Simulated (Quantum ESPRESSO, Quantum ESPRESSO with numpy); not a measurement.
## KCl: electron mobility, acoustic against temperature, fitted and tested on a withheld row

System: KCl, 1 K and 1 Cl in the cell, space group Pm-3m. Cell as run: a = 3.635, b = 3.635, c = 3.635 Å, angles 90.0, 90.0, 90.0°, 2 atoms. From the study “What limits the mobility in KCl”.

Method: DFT LDA, scalar-relativistic, plane waves, PseudoDojo stringent norm-conserving pseudopotentials (Quantum ESPRESSO 7.5). Settings shared by all rows: cutoff 72 Ry, fixed occupations. The relaxation-time mobilities include in-scattering, computed again from the inputs after a first pass without it. The continuum model cannot tell whether a carrier traps itself on a few atoms, as holes do in many halides and oxides. Two models stand side by side: the polaron model dresses the carrier and counts polar modes alone, while the relaxation-time model keeps the bare mass and adds acoustic and impurity scattering, so their mobilities need not agree. Hellwarth's formula also reads low where kT is well under the phonon energy, by about 3kT/2ħω. These are closed-form models on parabolic, isotropic bands, good for trends.

Models at n = N_ionised = 1e16 cm^-3; no intervalley or optical deformation scattering.

The table, with one value held back:

| temperature (K) | electron mobility, acoustic (cm²/Vs) |
| --- | --- |
| 100 | 11700 |
| 150 | 6390 |
| 200 | 4150 |
| 300 | 2260 |
| 400 | 1470 |
| 500 | 1050 |
| 700 | ? |

Q: Fit the rows given and predict the electron mobility, acoustic at temperature = 700 K.

**Law.** Phonon-limited mobilities often follow a power of the temperature over a limited range, a straight line of ln μ against ln T. Only rows from 200 K up are used. In symbols, ln μ = c0 + c1 ln T, with electron mobility, acoustic in cm²/Vs.

**Fit.** Least squares on 4 rows: the means are 5.80205 for ln T and 7.57587 for ln μ; the sums about the means are Sxx = 0.469506 and Sxy = -0.703923. So c1 = Sxy/Sxx = -1.4993 and c0 = 7.57587 − c1 × 5.80205 = 16.275.

| temperature (K) | ln T | ln μ | computed | fit | computed − fit |
| --- | --- | --- | --- | --- | --- |
| 200 | 5.2983 | 8.3309 | 4150 | 4151.6 | -1.6 |
| 300 | 5.7038 | 7.7231 | 2260 | 2260.4 | -0.4 |
| 400 | 5.9915 | 7.2930 | 1470 | 1468.4 | 1.6 |
| 500 | 6.2146 | 6.9565 | 1050 | 1051.0 | -1.0 |

The exponent is c1 = -1.5, so μ goes as T^-1.5 over this range. This recovers the T^(−3/2) law that the deformation-potential formula has built in.

**Prediction.** At temperature = 700 K, ln T = 6.5511, the fit gives ln μ = 6.4529, so the law predicts 634.6 cm²/Vs. The computed value is 634 cm²/Vs, within one unit of its last digit of the prediction. The row lies beyond the fitted rows, so this is an extrapolation.

Wall times in the study that this comes from, which may hold more runs than are used here (LDA, KCl, 2 atoms, cutoff 72 Ry), on shared hosts:

| program | run | k-mesh | dense mesh | hardware | runs | wall time |
| --- | --- | --- | --- | --- | --- | --- |
| Quantum ESPRESSO's pw.x | SCF | 6×6×6 | – | 4 MPI ranks of Arm Neoverse V2 | 2 | 2.9 to 3.3 s each |
| Quantum ESPRESSO's pw.x | cell relaxation | 6×6×6 | – | 4 MPI ranks of Arm Neoverse V2 | 1 | 19 s |
| Quantum ESPRESSO's pw.x | states at fixed density | 18×18×18 | 18×18×18 | 4 MPI ranks of Arm Neoverse V2 | 1 | 30 s |
| Quantum ESPRESSO's pw.x | bands at fixed density | – | – | 4 MPI ranks of Arm Neoverse V2 | 8 | 1.1 to 24 s each |
| Quantum ESPRESSO's pw.x | SCF | 4×4×4 | – | 4 MPI ranks of Arm Neoverse V2 | 6 | 2.1 to 3 s each |
| Quantum ESPRESSO's ph.x | phonons by linear response | 6×6×6 | – | 4 MPI ranks of Arm Neoverse V2 | 1 | 42 s |
| Quantum ESPRESSO's dynmat.x | zone-centre modes, IR and Raman | 6×6×6 | – | 1 thread of Arm Neoverse V2 | 2 | 0.46 s each |

Each time is that of one step. Some steps read the files of earlier runs, which need not all be listed here.

[Hosts, paths, dates, database ids (printed as entryN), source tags and the programs' standing remarks are cut or masked in the printed files.]
